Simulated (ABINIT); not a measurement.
# BP (P6_3mc): G0W0 in ABINIT against the exchange cutoff, part 2 of 2

How does the gap of BP (P6_3mc) converge in the exchange cutoff?

ABINIT 10.8.3; LDA and many-body steps on it, plane waves. Known limits of the many-body steps: not at the basis limit; coarse k mesh.

So far. Step 2 (Screening, 3×3×2 mesh, 34 bands, screening to 106.1 eV): Local fields lower ε∞ by 10 %. On a Γ-centred mesh this coarse the value itself is usually too large, while a short band sum pulls it down.

## Step 5: 13.6 Ha

Level of this step: G0W0 on LDA, plane waves, norm-conserving pseudopotentials (ABINIT).

The self-energy is evaluated for the states that the input lists, and the levels follow from it, in one-shot runs by the linearised quasiparticle equation.

run.abi

```
acell 3*1.0 Angstrom
rprim 
  3.188315636131 0.000000000018 0.000000000000
  -1.594157818081 2.761162336164 0.000000000000
  0.000000000000 0.000000000000 5.290073530000
ntypat 2
znucl 5 15
natom 4
typat 1 1 2 2
xred 
  0.666666666667 0.333333333333 0.500407340000
  0.333333333333 0.666666666667 0.000407340000
  0.666666666667 0.333333333333 0.874592660000
  0.333333333333 0.666666666667 0.374592660000
pp_dirpath "pseudos"
pseudos "B.upf, P.upf"
ecut 34
ngkpt 3 3 2
nshiftk 1
shiftk 0 0 0
kptopt 1
chksymbreak 0
istwfk *1
occopt 1
irdwfk 1
optdriver 4
nband 34
gwcalctyp 0
ecutsigx 13.6
symsigma 1
nkptgw 2
kptgw 
  0.0000000000 0.0000000000 0.0000000000
  0.3333333333 0.3333333333 0.0000000000
bdgw 
  7 10
  6 11
ecuteps 3.9
irdscr 1
ppmodel 1
indata_prefix "in"
outdata_prefix "out"
tmpdata_prefix "tmp"
```

Launch:

```
$ OMP_NUM_THREADS=1 mpirun -n 4 abinit run.abi > log
```

Log:

```text
.Version 10.8.3 of ABINIT. v10.8.2 released Aug 2026.

 Symmetries : space group P6_3 m c (#186); Bravais hP (primitive hexag.)
[... echo of the input left out ...]
== DATASET  1 ==================================================================
-   mpi_nproc: 4, omp_nthreads: 1 (-1 if OMP is not activated)

--- !DatasetInfo
iteration_state: {dtset: 1, }
dimensions: {natom: 4, nkpt: 6, mband: 34, nsppol: 1, nspinor: 1, nspden: 1, mpw: 2994, }
cutoff_energies: {ecut:  34.0, pawecutdg:  -1.0, }
[...]
Band     E0 <VxcDFT>   SigX SigC(E0)      Z dSigC/dE  Sig(E)    E-E0       E
[...]
10  14.875 -12.471  -5.826  -4.802   0.784  -0.276 -11.027   1.444  16.320
       11  14.875 -12.471  -5.826  -4.802   0.784  -0.276 -11.027   1.444  16.320

== END DATASET(S) ==============================================================
================================================================================

 -outvars: echo values of variables after computation  --------
           etotal      0.0000000000E+00
            nband          34
             nkpt           6
          spgroup         186
 [... the other variables as echoed above ...]

 Calculation completed.
```

It took 2.6 s on 4 MPI ranks of Arm Neoverse V2, shared host; peak memory 0.08 GiB; 9.6 s of CPU time.

This step gave:

* G0W0 gap on the points computed: 1.602 eV
* starting gap on the mesh: 0.9250 eV
* k of the valence top: 0, 0, 0
* k of the conduction bottom: 0.3333, 0.3333, 0
* least direct G0W0 gap on the computed points: 3.566 eV

The gap on the mesh goes from 0.92 eV to 1.60 eV, a correction of +0.68 eV.

## Step 6: 23.8 Ha

Changes to run.abi since step 5:

```diff
@@ -28,3 +28,3 @@
 gwcalctyp 0
-ecutsigx 13.6
+ecutsigx 23.8
 symsigma 1
```

Log:

```text
.Version 10.8.3 of ABINIT. v10.8.2 released Aug 2026.

 Symmetries : space group P6_3 m c (#186); Bravais hP (primitive hexag.)
[... echo of the input left out ...]
== DATASET  1 ==================================================================
-   mpi_nproc: 4, omp_nthreads: 1 (-1 if OMP is not activated)

--- !DatasetInfo
iteration_state: {dtset: 1, }
dimensions: {natom: 4, nkpt: 6, mband: 34, nsppol: 1, nspinor: 1, nspden: 1, mpw: 2994, }
cutoff_energies: {ecut:  34.0, pawecutdg:  -1.0, }
[...]
Band     E0 <VxcDFT>   SigX SigC(E0)      Z dSigC/dE  Sig(E)    E-E0       E
[...]
10  14.875 -12.471  -5.829  -4.802   0.784  -0.276 -11.029   1.442  16.317
       11  14.875 -12.471  -5.829  -4.802   0.784  -0.276 -11.029   1.442  16.317

== END DATASET(S) ==============================================================
================================================================================

 -outvars: echo values of variables after computation  --------
           etotal      0.0000000000E+00
            nband          34
             nkpt           6
          spgroup         186
 [... the other variables as echoed above ...]

 Calculation completed.
```

Wall time 2.6 s (4 MPI ranks); peak memory 0.08 GiB; 9.6 s of CPU time.

This step gave:

```yaml
g0w0_gap_on_the_points_computed: 1.604 eV
starting_gap_on_the_mesh: 0.9250 eV
k_of_the_valence_top: 0, 0, 0
k_of_the_conduction_bottom: 0.3333, 0.3333, 0
least_direct_g0w0_gap_on_the_computed_points: 3.567 eV
```

Against the run before, the gap moves by +0.002 eV.

## Step 7: 34 Ha

Changes to run.abi since step 6:

```diff
@@ -28,3 +28,3 @@
 gwcalctyp 0
-ecutsigx 23.8
+ecutsigx 34
 symsigma 1
```

Log:

```text
.Version 10.8.3 of ABINIT. v10.8.2 released Aug 2026.

 Symmetries : space group P6_3 m c (#186); Bravais hP (primitive hexag.)
[... echo of the input left out ...]
== DATASET  1 ==================================================================
-   mpi_nproc: 4, omp_nthreads: 1 (-1 if OMP is not activated)

--- !DatasetInfo
iteration_state: {dtset: 1, }
dimensions: {natom: 4, nkpt: 6, mband: 34, nsppol: 1, nspinor: 1, nspden: 1, mpw: 2994, }
cutoff_energies: {ecut:  34.0, pawecutdg:  -1.0, }
[...]
Band     E0 <VxcDFT>   SigX SigC(E0)      Z dSigC/dE  Sig(E)    E-E0       E
[...]
10  14.875 -12.471  -5.829  -4.802   0.784  -0.276 -11.029   1.442  16.317
       11  14.875 -12.471  -5.829  -4.802   0.784  -0.276 -11.029   1.442  16.317

== END DATASET(S) ==============================================================
================================================================================

 -outvars: echo values of variables after computation  --------
           etotal      0.0000000000E+00
            nband          34
             nkpt           6
          spgroup         186
 [... the other variables as echoed above ...]

 Calculation completed.
```

Run time: 2.6 s. Hardware: 4 MPI ranks; peak memory 0.09 GiB; 9.7 s of CPU time.

Numbers from this step:

```
G0W0 gap on the points computed              : 1.604 eV
starting gap on the mesh                     : 0.9250 eV
k of the valence top                         : 0, 0, 0
k of the conduction bottom                   : 0.3333, 0.3333, 0
least direct G0W0 gap on the computed points : 3.567 eV
```

Against the run before, the gap moves by +0.000 eV.

## Step 8: Side by side

Times are wall times on 4 MPI ranks of Arm Neoverse V2, shared host. The host was busy with other work, so they are no guide to cost. A run's time includes the screening step that it read.

| run | mesh | bands | screening cutoff (eV) | DFT gap (eV) | gap on the mesh (eV) | direct (eV) | ε∞ used | time |
| --- | --- | --- | --- | --- | --- | --- | --- | --- |
| 3.4 Ha | 3×3×2 | 34 | 106.1 | 0.925 | 1.499 | 3.504 | 12.89 | 5.5 s |
| 6.8 Ha | 3×3×2 | 34 | 106.1 | 0.925 | 1.590 | 3.557 | 12.89 | 5.7 s |
| 13.6 Ha | 3×3×2 | 34 | 106.1 | 0.925 | 1.602 | 3.566 | 12.89 | 5.8 s |
| 23.8 Ha | 3×3×2 | 34 | 106.1 | 0.925 | 1.604 | 3.567 | 12.89 | 5.7 s |
| 34 Ha | 3×3×2 | 34 | 106.1 | 0.925 | 1.604 | 3.567 | 12.89 | 5.8 s |

## Step 9: What came out

- 3.4 Ha: 1.499 eV
- 6.8 Ha: 1.590 eV
- 13.6 Ha: 1.602 eV
- 23.8 Ha: 1.604 eV
- 34 Ha: 1.604 eV
- known limits: not at the basis limit; coarse k mesh

**Reading.** The setting moved: exchange cutoff. From 3.4 Ha to 34 Ha the gap moves by +0.10 eV. It holds to 0.03 eV from 6.8 Ha on. Bands and screening cutoff are coupled, so a series along one setting does not show full convergence. Below the screening cutoff the correlation part is cut too. Bands and cutoff are finite, so the gap is not at the basis limit. The miss can reach some tenths of an eV and take either sign; the mesh is an error of its own. In the G0W0 runs levels were corrected at 2 k points alone, so a gap called «on the mesh» is the least over those, and an edge elsewhere would be missed. The 3×3×2 mesh is coarse for this cell, which bears on the long-range parts of exchange and screening.

[Paths, hosts, dates, memory and timing lines, banners, echoed tables and standing remarks are left out of the program output.]

[Logs are printed without paths, hosts, clocks, repeated set-up lines and the standing remarks that a program may print on its own settings, such as how far it seeks lower states.]

[Runs of the session that timed out or met a known fault of the program may be left out.]

[Hosts, paths, dates, database ids (printed as entryN), source tags and the programs' standing remarks are cut or masked in the printed files.]

[G0W0 gaps are taken among the corrected bands and points alone; a level outside them can change the order at an edge.]

[Where the unnamed code stands beside ABINIT at settings called matched, ABINIT's density can come from a denser mesh and the files from another edition; pairs whose starting gaps differed by over 0.03 eV were left out, so agreement reads better than it is.]
